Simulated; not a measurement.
## AlH3 (R-3c): H_Al, q = −2

One charge state (−2) of a antisite in AlH3 (R-3c), run in a cell of 64 host atoms with 1 Al taken out and 1 H put in.

Program: an electronic-structure code. Level of theory: plane-wave PAW DFT, LDA and r2SCAN; relaxation and single points of a defect supercell at fixed charge in a uniform background. Results are calculated unless marked as measured.

### 1. Set-up

The cell holds 64 atoms: 15 Al and 49 H. Its edges and angles: a = 9.236 Å, b = 9.236 Å, c = 9.236 Å, α = 55.4°, β = 55.4°, γ = 55.4°. It derives from AlH3 (space group R-3c). Nearest the centre at fractional (0.500, 0.500, 0.500): H58 at 0.00 Å, H56 at 1.71 Å, H13 at 1.71 Å, H23 at 1.71 Å, H38 at 1.71 Å, H28 at 1.71 Å, H43 at 1.71 Å, H39 at 3.04 Å. The cell carries charge −2.

As a file:

```xyz
64
Lattice="4.2944 2.4794 7.7916 -4.2944 2.4794 7.7916 0.0000 -4.9587 7.7916" Properties=species:S:1:pos:R:3 pbc="T T T"
Al    0.0000    0.0000    5.8437
Al    0.0000    0.0000    0.0000
H    -0.7360    1.2045    4.8698
H     1.4112    0.0352    4.8698
H     0.6751    1.2397    6.8177
H    -1.4112   -0.0352    6.8177
H     0.7360   -1.2045    6.8177
H    -0.6751   -1.2397    4.8698
Al    0.0000   -2.4794    9.7396
Al    0.0000   -2.4794    3.8958
H    -0.7360   -1.2748    8.7656
H     1.4112   -2.4442    8.7656
H     0.6751   -1.2397   10.7135
H    -1.4112   -2.5145   10.7135
H     0.7360   -3.6839   10.7135
H    -0.6751   -3.7190    8.7656
Al   -2.1472    1.2397    9.7396
Al   -2.1472    1.2397    3.8958
H    -2.8832    2.4442    8.7656
H    -0.7360    1.2748    8.7656
H    -1.4720    2.4794   10.7135
H    -3.5584    1.2045   10.7135
H    -1.4112    0.0352   10.7135
H    -2.8223    0.0000    8.7656
Al   -2.1472   -1.2397   13.6354
Al   -2.1472   -1.2397    7.7916
H    -2.8832   -0.0352   12.6614
H    -0.7360   -1.2045   12.6614
H    -1.4720    0.0000   14.6093
H    -3.5584   -1.2748   14.6093
H    -1.4112   -2.4442   14.6093
H    -2.8223   -2.4794   12.6614
Al    2.1472    1.2397    9.7396
Al    2.1472    1.2397    3.8958
H     1.4112    2.4442    8.7656
H     3.5584    1.2748    8.7656
H     2.8223    2.4794   10.7135
H     0.7360    1.2045   10.7135
H     2.8832    0.0352   10.7135
H     1.4720    0.0000    8.7656
Al    2.1472   -1.2397   13.6354
Al    2.1472   -1.2397    7.7916
H     1.4112   -0.0352   12.6614
H     3.5584   -1.2045   12.6614
H     2.8223    0.0000   14.6093
H     0.7360   -1.2748   14.6093
H     2.8832   -2.4442   14.6093
H     1.4720   -2.4794   12.6614
Al    0.0000    2.4794   13.6354
Al    0.0000    2.4794    7.7916
H    -0.7360    3.6839   12.6614
H     1.4112    2.5145   12.6614
H     0.6751    3.7190   14.6093
H    -1.4112    2.4442   14.6093
H     0.7360    1.2748   14.6093
H    -0.6751    1.2397   12.6614
Al    0.0000    0.0000   17.5312
H     0.0000    0.0000   11.6875
H    -0.7360    1.2045   16.5572
H     1.4112    0.0352   16.5572
H     0.6751    1.2397   18.5052
H    -1.4112   -0.0352   18.5052
H     0.7360   -1.2045   18.5052
H    -0.6751   -1.2397   16.5572
```

The host's dielectric constants go in as inputs: (5.15, 5.15, 5.35) for the electrons alone, (11.67, 11.67, 14.54) with the ions, computed on the host (DFPT, LDA).

The cell's shortest repeat is 8.6 Å.

### 2. Relaxation, LDA

Each atom starts 0.03 Å or so off its site in a random direction: a symmetric start keeps its symmetry, and would miss off-centre moves and Jahn–Teller distortions. Forces are taken at the zone centre alone. The cell holds 2 electrons more than the neutral one, with a uniform background that keeps it neutral on the whole.

The input, qm2.relax/input.yaml:

```yaml
crystal:
  lattice:
    - [2.14718722, 1.23967914, 3.89582123]
    - [-2.14718722, 1.23967914, 3.89582123]
    - [0.0, -2.47935823, 3.89582125]
  atoms:
    - { symbol: Al, position: [0.5, 0.5, 0.5] }
    - { symbol: Al, position: [0.0, 0.0, 0.0] }
    - { symbol: H, position: [0.40721507, 0.75, 0.09278493] }
    - { symbol: H, position: [0.75, 0.09278493, 0.40721507] }
    - { symbol: H, position: [0.90721507, 0.59278493, 0.25] }
    - { symbol: H, position: [0.25, 0.90721507, 0.59278493] }
    - { symbol: H, position: [0.59278493, 0.25, 0.90721507] }
    - { symbol: H, position: [0.09278493, 0.40721507, 0.75] }
  supercell: [2, 2, 2]
  defects: [{ substitution: { at: 57, symbol: H } }]
total_charge: -2
basis:
  ecutwfc: 420
  xc_grid: 2
hamiltonian:
  xc: lda
kpoints:
  mp_grid: { grid: [1, 1, 1] }
scf:
  occupations: { method: fixed }
  max_iter: 60
output:
  forces: true
  charged_corrections:
    epsilon: [5.15, 5.15, 5.35]
    static_epsilon: [11.67, 11.67, 14.54]
relax:
  f_tol: 0.02
  max_steps: 80
  random_displacement: { amplitude: 0.03, seed: 6342 }
checkpoint:
  write: "../qm2.relax.run"
  compress: false
  write_wavefunctions: true
  write_every: 100000
```

Run with:

```sh
$ dft run input.yaml --threads 2 --pin off --max-ram 3768MiB --backend cpu --events-out ev --progress --plain --runs-dir out
```

Numbers of over 12 decimals in the logs are rounded to 6 here.

Log:

```text
[... repeated set-up lines and file paths are left out, and long positions are rounded to six places ...]
Engine: dft, aarch64-unknown-linux-gnu
Pseudopotentials: kind: paw
Pseudopotential: Al, paw, valence charge 3, recommended cutoff 420 eV (normal), Al.paw
Pseudopotential: H, paw, valence charge 1, recommended cutoff 420 eV (normal), H.paw
Functional definition: SPW92
  exchange = slater_x
  correlation = pw_c
Crystal: 64 atoms, lattice volume = 497.759 Å³
Basis set: ecut = 420 eV, 9777 PW (Γ), exchange–correlation on 128×128×128 points (8 copies of the dense FFT grid, shifted against one another)
Bands: 112, of which v1, the nominal top of the filled ones, is band 48 counted from 1 (47 counted from 0)
Symmetry: 1 space group operations
k-points: 1
Non-local potential: Al, projectors of the file, l = 0: 2, l = 1: 2, l = 2: 1
Non-local potential: H, projectors of the file, l = 0: 2, l = 1: 1
PAW form: soft (Blöchl's): semilocal exchange-correlation on the pseudo side does not see the compensation charge
PAW frozen core: Al, regenerated for the run's functional, and the local potential with it (the file was generated under x = pbe(κ = 0.804, μ = 0.219515), c = pbe(β = 0.066725))
PAW one-centre angular grid: Al, 110 points (default); XC on 64 Gauss nodes
PAW one-centre angular grid: H, 110 points (default); XC on 64 Gauss nodes
Initial density: superposition of atomic densities (neutral atoms scaled as one to the charged cell's electrons: chi_scale 0, normalization atom), corrected by the library's trained network
Initial wavefunctions: pseudopotential atomic-orbital guess
Functional: x = slater, c = lda
SCF iter   1: F=—  HF=-8446.750278 eV  |F-HF|=—  |Δ(HF+E_count)|=         —  Δρ=1.47e-2  dr2=7.74e-1  ethr=1.77e-3  ⟨swp⟩=6.0  Hψ=371  notcnv=0  defer=62
preconditioner: auto → Resta (q_TF=auto, 2.074 Å⁻¹)  ε∞=3.0  [insulator: Δε(μ)=1.304 eV  Ē_g=11.655 eV  n_scr=70 (ndim 8)  ℏωp=16.3 eV  f_vac=0.000  ε∞_Penn≈3.0]
SCF iter   2: F=—  HF=-8446.514752 eV  |F-HF|=—  |Δ(HF+E_count)|=   2.36e-1  Δρ=6.46e-3  dr2=1.58e-1  ethr=8.06e-4  ⟨swp⟩=1.0  Hψ=120  notcnv=0  defer=61
SCF iter   3: F=—  HF=-8446.457866 eV  |F-HF|=—  |Δ(HF+E_count)|=   5.69e-2  Δρ=5.95e-4  dr2=1.87e-3  ethr=1.65e-4  ⟨swp⟩=3.0  Hψ=105  notcnv=0  defer=62
SCF iter   4: F=—  HF=-8446.457956 eV  |F-HF|=—  |Δ(HF+E_count)|=   8.99e-5  Δρ=1.28e-4  dr2=1.04e-4  ethr=1.94e-6  ⟨swp⟩=3.0  Hψ=104  notcnv=0  defer=62
iter 5 did not close the SCF: its close was put off for the readings that it lacked (scf_convergence_deferred on its scf_iter line)
SCF iter   5: F=-8446.457955 eV  HF=-8446.457955 eV  |F-HF|=1.53e-7  |Δ(HF+E_count)|=   7.14e-8  Δρ=2.27e-5  dr2=2.54e-6  ethr=1.08e-7  ⟨swp⟩=3.0  Hψ=102  notcnv=0  defer=62
SCF iter   6: F=-8446.457956 eV  HF=-8446.457956 eV  |F-HF|=3.37e-8  |Δ(HF+E_count)|=   4.61e-7  Δρ=4.28e-6  dr2=1.17e-7  ethr=2.65e-9  ⟨swp⟩=2.0  Hψ=219  notcnv=0
SCF 1 converged in 6 iterations: F = -8446.457956 eV  dr2 = 1.17e-7
  greatest PAW one-centre occupation: 0.399 electrons in one spin orbital (limit 2), on the Al atom at site 8 (counted from 0), in its partial waves of l = 0
relax step   1: F+E_penalty+E_count = -8446.45795589 eV  Δ(F+E_penalty+E_count) = +0.000e0 eV  max|allowed force component| = 1.373e0 eV/Å  Δτ_max = 0.0000 Å  (6 SCF iters, dr2 threshold 1.00e-5 eV, accepted)
[... the SCF cycles and remarks between the steps are left out from here to the last step ...]
relax step   2: F+E_penalty+E_count = -8447.23024268 eV  Δ(F+E_penalty+E_count) = -7.723e-1 eV  max|allowed force component| = 4.722e-1 eV/Å  Δτ_max = 0.1946 Å  (5 SCF iters, dr2 threshold 1.00e-4 eV, accepted)
relax step   3: F+E_penalty+E_count = -8447.51705022 eV  Δ(F+E_penalty+E_count) = -2.868e-1 eV  max|allowed force component| = 1.204e0 eV/Å  Δτ_max = 0.1975 Å  (5 SCF iters, dr2 threshold 1.39e-5 eV, accepted)
relax step   4: F+E_penalty+E_count = -8447.92531277 eV  Δ(F+E_penalty+E_count) = -4.083e-1 eV  max|allowed force component| = 1.446e0 eV/Å  Δτ_max = 0.1928 Å  (4 SCF iters, dr2 threshold 1.00e-4 eV, accepted)
relax step   5: F+E_penalty+E_count = -8448.34154039 eV  Δ(F+E_penalty+E_count) = -4.162e-1 eV  max|allowed force component| = 1.094e0 eV/Å  Δτ_max = 0.1984 Å  (4 SCF iters, dr2 threshold 1.00e-4 eV, accepted)
relax step   6: F+E_penalty+E_count = -8448.67658733 eV  Δ(F+E_penalty+E_count) = -3.350e-1 eV  max|allowed force component| = 6.592e-1 eV/Å  Δτ_max = 0.1906 Å  (4 SCF iters, dr2 threshold 1.00e-4 eV, accepted)
relax step   7: F+E_penalty+E_count = -8448.90747539 eV  Δ(F+E_penalty+E_count) = -2.309e-1 eV  max|allowed force component| = 3.810e-1 eV/Å  Δτ_max = 0.1950 Å  (4 SCF iters, dr2 threshold 1.00e-4 eV, accepted)
relax step   8: F+E_penalty+E_count = -8449.02972480 eV  Δ(F+E_penalty+E_count) = -1.222e-1 eV  max|allowed force component| = 1.043e-1 eV/Å  Δτ_max = 0.1967 Å  (4 SCF iters, dr2 threshold 4.85e-5 eV, accepted)
relax step   9: F+E_penalty+E_count = -8449.04340434 eV  Δ(F+E_penalty+E_count) = -1.368e-2 eV  max|allowed force component| = 1.487e-1 eV/Å  Δτ_max = 0.2000 Å  (5 SCF iters, dr2 threshold 8.17e-7 eV, accepted)
relax step  10: F+E_penalty+E_count = -8449.07059321 eV  Δ(F+E_penalty+E_count) = -2.719e-2 eV  max|allowed force component| = 8.335e-2 eV/Å  Δτ_max = 0.1021 Å  (5 SCF iters, dr2 threshold 1.66e-6 eV, accepted)
relax step  11: F+E_penalty+E_count = -8449.08155002 eV  Δ(F+E_penalty+E_count) = -1.096e-2 eV  max|allowed force component| = 1.315e-1 eV/Å  Δτ_max = 0.1491 Å  (5 SCF iters, dr2 threshold 2.18e-6 eV, accepted)
relax step  12: F+E_penalty+E_count = -8449.09796095 eV  Δ(F+E_penalty+E_count) = -1.641e-2 eV  max|allowed force component| = 1.396e-1 eV/Å  Δτ_max = 0.0800 Å  (5 SCF iters, dr2 threshold 5.43e-6 eV, accepted)
relax step  13: F+E_penalty+E_count = -8449.11531202 eV  Δ(F+E_penalty+E_count) = -1.735e-2 eV  max|allowed force component| = 9.852e-2 eV/Å  Δτ_max = 0.0830 Å  (4 SCF iters, dr2 threshold 1.95e-5 eV, accepted)
relax step  14: F+E_penalty+E_count = -8449.09602167 eV  Δ(F+E_penalty+E_count) = +1.929e-2 eV  max|allowed force component| = 8.844e-1 eV/Å  Δτ_max = 0.1979 Å  (5 SCF iters, dr2 threshold 4.84e-6 eV, rejected (line search))
relax step  15: F+E_penalty+E_count = -8449.12303236 eV  Δ(F+E_penalty+E_count) = -7.720e-3 eV  max|allowed force component| = 1.212e-1 eV/Å  Δτ_max = 0.0921 Å  (6 SCF iters, accepted)
relax step  16: F+E_penalty+E_count = -8449.13335049 eV  Δ(F+E_penalty+E_count) = -1.032e-2 eV  max|allowed force component| = 7.223e-2 eV/Å  Δτ_max = 0.1000 Å  (4 SCF iters, dr2 threshold 7.32e-6 eV, accepted)
relax step  17: F+E_penalty+E_count = -8449.13517311 eV  Δ(F+E_penalty+E_count) = -1.823e-3 eV  max|allowed force component| = 1.041e-1 eV/Å  Δτ_max = 0.0979 Å  (5 SCF iters, dr2 threshold 1.85e-6 eV, accepted)
relax step  18: F+E_penalty+E_count = -8449.10349440 eV  Δ(F+E_penalty+E_count) = +3.168e-2 eV  max|allowed force component| = 1.767e-1 eV/Å  Δτ_max = 0.0695 Å  (5 SCF iters, dr2 threshold 3.85e-6 eV, rejected (line search))
relax step  19: F+E_penalty+E_count = -8449.13679277 eV  Δ(F+E_penalty+E_count) = -1.620e-3 eV  max|allowed force component| = 1.630e-2 eV/Å  Δτ_max = 0.0241 Å  (6 SCF iters, accepted)
relax step  20: F+E_penalty+E_count = -8449.13692711 eV  Δ(F+E_penalty+E_count) = -1.343e-4 eV  max|allowed force component| = 2.326e-2 eV/Å  Δτ_max = 0.0341 Å  (5 SCF iters, accepted)
SCF iter   1: F=—  HF=-8449.137075 eV  |F-HF|=—  |Δ(HF+E_count)|=         —  Δρ=4.37e-4  dr2=4.53e-4  ethr=4.54e-6  ⟨swp⟩=4.0  Hψ=204  notcnv=0  defer=62
SCF iter   2: F=—  HF=-8449.137000 eV  |F-HF|=—  |Δ(HF+E_count)|=   7.47e-5  Δρ=2.27e-4  dr2=1.21e-4  ethr=4.72e-7  ⟨swp⟩=1.0  Hψ=120  notcnv=0  defer=57
SCF iter   3: F=—  HF=-8449.136979 eV  |F-HF|=—  |Δ(HF+E_count)|=   2.08e-5  Δρ=7.84e-6  dr2=3.38e-7  ethr=1.26e-7  ⟨swp⟩=2.0  Hψ=70  notcnv=0  defer=57
SCF iter   4: F=—  HF=-8449.137161 eV  |F-HF|=—  |Δ(HF+E_count)|=   1.82e-4  Δρ=1.84e-6  dr2=2.59e-8  ethr=1.04e-10  ⟨swp⟩=4.0  Hψ=260  notcnv=0
SCF iter   5: F=-8449.137161 eV  HF=-8449.137161 eV  |F-HF|=7.82e-11  |Δ(HF+E_count)|=  1.82e-10  Δρ=3.32e-7  dr2=7.96e-10  ethr=2.69e-11  ⟨swp⟩=2.0  Hψ=219  notcnv=0
SCF 21 converged in 5 iterations: F = -8449.137161 eV  dr2 = 7.96e-10
relax step  21: F+E_penalty+E_count = -8449.13716121 eV  Δ(F+E_penalty+E_count) = -2.341e-4 eV  max|allowed force component| = 9.042e-3 eV/Å  Δτ_max = 0.0151 Å  (5 SCF iters, accepted)
NSCF: frozen V_eff on 1 k-points
the band table was solved once a step of the walk had ended and its energy, with any forces and stress, was formed, with the checks that follow a solve (739 applications of the Hamiltonian). They found nothing against the state; [...]
SCF converged after 5 iterations
Free energy (F): -8449.137161 eV
Harris-Foulkes:  -8449.137161 eV  (|F-HF|=7.82e-11)
Internal energy: -8449.137161 eV  (E = F + TS)
E sigma→0 (E₀):  -8449.137161 eV
Fermi energy:    1.714756 eV
--- Per-component energies (eV) ---
  E_band       = -176.850431
  E_kinetic    = 1053.248095
  E_local      = -648.526421  (includes V_loc(G=0)·N_el)
  E_nonlocal   = 227.204446
  E_hartree    = 157.768930
  E_xc         = -1044.829277
  E_vxc        = -1033.588277  (∫ρ·V_xc dr)
  E_paw        = -6673.473832  (= ΣΔE_a)
  E_vpaw       = -90.664891  (= ΣTr[D̂ρ^β])
  E_aug_tail   = -0.061192  (compensation charges beyond the density's cutoff)
  E_ewald      = -1521.303657
  E_core_change = 0.835748  (= ΣΔE_core)
  E_smearing   = -0.000000  (= −TS)
  E_closure    = 0.000000  (closes the sum)
  E_deformation_potential = -21.109812  (in the stress; not in F)
  Σ components = -8449.137161   (vs F -8449.137161, Δ=0.00e0)
--- Forces (eV/Å), atoms counted from 1 ---
  atom   1  Al    -0.00047064    -0.00014478     0.00008792
  atom   2  Al    -0.00205193     0.00204505     0.00046322
  [... 10 atoms left out ...]
  atom  13  H      0.00004280    -0.00019149     0.00082165
  [... 9 atoms left out ...]
  atom  23  H     -0.00072913     0.00027985     0.00013791
  [... 3 atoms left out ...]
  atom  27  H     -0.00052574    -0.00023591    -0.00032735
  atom  28  H     -0.00074250    -0.00012220     0.00067942
  [... 9 atoms left out ...]
  atom  38  H      0.00174337     0.00075520    -0.00076643
  atom  39  H      0.00102680     0.00092051    -0.00097223
  [... 3 atoms left out ...]
  atom  43  H     -0.00519885    -0.00904155     0.00053916
  [... 8 atoms left out ...]
  atom  52  H     -0.00077649    -0.00031900     0.00076054
  [... 3 atoms left out ...]
  atom  56  H     -0.00045333     0.00005954    -0.00021501
  [... 1 atom left out ...]
  atom  58  H      0.00673630     0.00433309     0.00270473
  [... 6 atoms left out ...]
  max |Σ_I F_I| component: 3.51e-6 eV/Å
--- Charged-cell corrections in eV (Makov–Payne, q = -2.000 e, ε = [11.670, 11.670, 14.540]) ---
  F (periodic)     = -8449.137161  (uncorrected; the corrections below are reported, never added to it)
  E_corr1          = +0.835818  (monopole, q²α_M/2ε̄L, of the cell on which ε is isotropic)
  F Makov-Payne    = -8448.301343  (F + E_corr1; no measured alignment; for a localised charge, not one spread in a band: unchecked)
  no potential alignment in this run, which stands beside a crystal: run the host's input off dft write-host-input, and read the two finished runs by dft place-levels (neither reads a slab, a wire or a sheet, whose cell leaves a vacuum)
--- Band table (eV) ---
  k-point 0: bands = ["-7.9384", "-6.0098", "-5.7665", "-5.6285", [... 104 left out ...] "13.0237", "13.0706", "13.2587", "13.4336"]
--- Relaxed structure (21 steps of the walk, 19 accepted, 0 SCFs on fresh bases) ---
  F+E_penalty+E_count = -8449.13716121 eV   max|allowed force component| = 9.042e-3 eV/Å
  atoms:
    - { symbol: Al, position: [0.246643, 0.253736, 0.247872] }
    - { symbol: Al, position: [0.008557, -0.004899, 0.003837] }
    [... 10 atoms left out ...]
    - { symbol: H, position: [0.466812, 0.284539, 0.627391] }
    [... 9 atoms left out ...]
    - { symbol: H, position: [0.268011, 0.626638, 0.470859] }
    [... 3 atoms left out ...]
    - { symbol: H, position: [0.195956, 0.885034, 0.545987] }
    - { symbol: H, position: [0.371122, 0.541345, 0.719406] }
    [... 9 atoms left out ...]
    - { symbol: H, position: [0.627479, 0.464075, 0.275671] }
    - { symbol: H, position: [0.794526, 0.127832, 0.451760] }
    [... 3 atoms left out ...]
    - { symbol: H, position: [0.704381, 0.393994, 0.525591] }
    [... 8 atoms left out ...]
    - { symbol: H, position: [0.873158, 0.548968, 0.201840] }
    [... 3 atoms left out ...]
    - { symbol: H, position: [0.537500, 0.726291, 0.371539] }
    [... 1 atom left out ...]
    - { symbol: H, position: [0.627575, 0.346749, 0.574749] }
    [... 6 atoms left out ...]
```

The job ended after 35 s (2 threads of Arm Neoverse V2, shared host; peak memory 0.48 GiB).

Relaxation path:

| step | energy less that of the first step (eV) | largest force component (eV/Å) |
| --- | --- | --- |
| 1 | 0.0000 | 1.3733 |
| 2 | -0.7723 | 0.4722 |
| 3 | -1.0591 | 1.2042 |
| 4 | -1.4674 | 1.4458 |
| 5 | -1.8836 | 1.0943 |
| 6 | -2.2186 | 0.6592 |
| 7 | -2.4495 | 0.3810 |
| 8 | -2.5718 | 0.1043 |
| 9 | -2.5854 | 0.1487 |
| 10 | -2.6126 | 0.0834 |
| 11 | -2.6236 | 0.1315 |
| 12 | -2.6400 | 0.1396 |
| 13 | -2.6574 | 0.0985 |
| 14 | -2.6381 | 0.8844 |
| 15 | -2.6651 | 0.1212 |
| 16 | -2.6754 | 0.0722 |
| 17 | -2.6772 | 0.1041 |
| 18 | -2.6455 | 0.1767 |
| 19 | -2.6788 | 0.0163 |
| 20 | -2.6790 | 0.0233 |
| 21 | -2.6792 | 0.0090 |

Relaxation steps 14, 18 were tried and not accepted.

The atoms that moved most (Å, from the sites as typed, ahead of the random displacement, the mean shift of all atoms taken out):

| atom | dx | dy | dz | length |
| --- | --- | --- | --- | --- |
| H58 | 1.208 | -0.432 | 0.380 | 1.338 |
| H23 | -0.126 | -0.149 | -0.076 | 0.210 |
| H43 | -0.076 | 0.155 | -0.010 | 0.173 |
| H56 | -0.133 | 0.054 | 0.078 | 0.164 |
| H24 | -0.114 | 0.047 | -0.107 | 0.163 |
| H35 | 0.047 | 0.074 | -0.135 | 0.161 |
| H54 | -0.030 | 0.110 | 0.110 | 0.158 |
| H38 | -0.032 | 0.137 | -0.063 | 0.154 |

The largest force component ends at 0.0090 eV/Å, within the tolerance of 0.02 eV/Å. The energy fell by 2.68 eV, counted from the randomly displaced start.

Neighbours of H58 at the end:

| atom | distance (Å) |
| --- | --- |
| H43 | 0.813 |
| H13 | 1.613 |
| Al41 | 2.118 |
| H48 | 2.140 |
| H39 | 2.199 |
| H28 | 2.219 |
| H38 | 2.325 |
| H44 | 2.475 |

Among the atoms that came to bonding distance: H43–H58 0.81 Å (from 1.71).

(Continued in part 2 of 2.)

[Logs are printed without paths, hosts, clocks, repeated set-up lines and the standing remarks that a program may print on its own settings, such as how far it seeks lower states.]

[Hosts, paths, dates, database ids (printed as entryN), source tags and the programs' standing remarks are cut or masked in the printed files.]

[A defect's name tells the site on which it was built; relaxed atoms can leave that site.]

[For some hosts the program warned that the k-mesh of the response run may be too coarse for force constants and the static dielectric constant; such warnings are not shown here.]
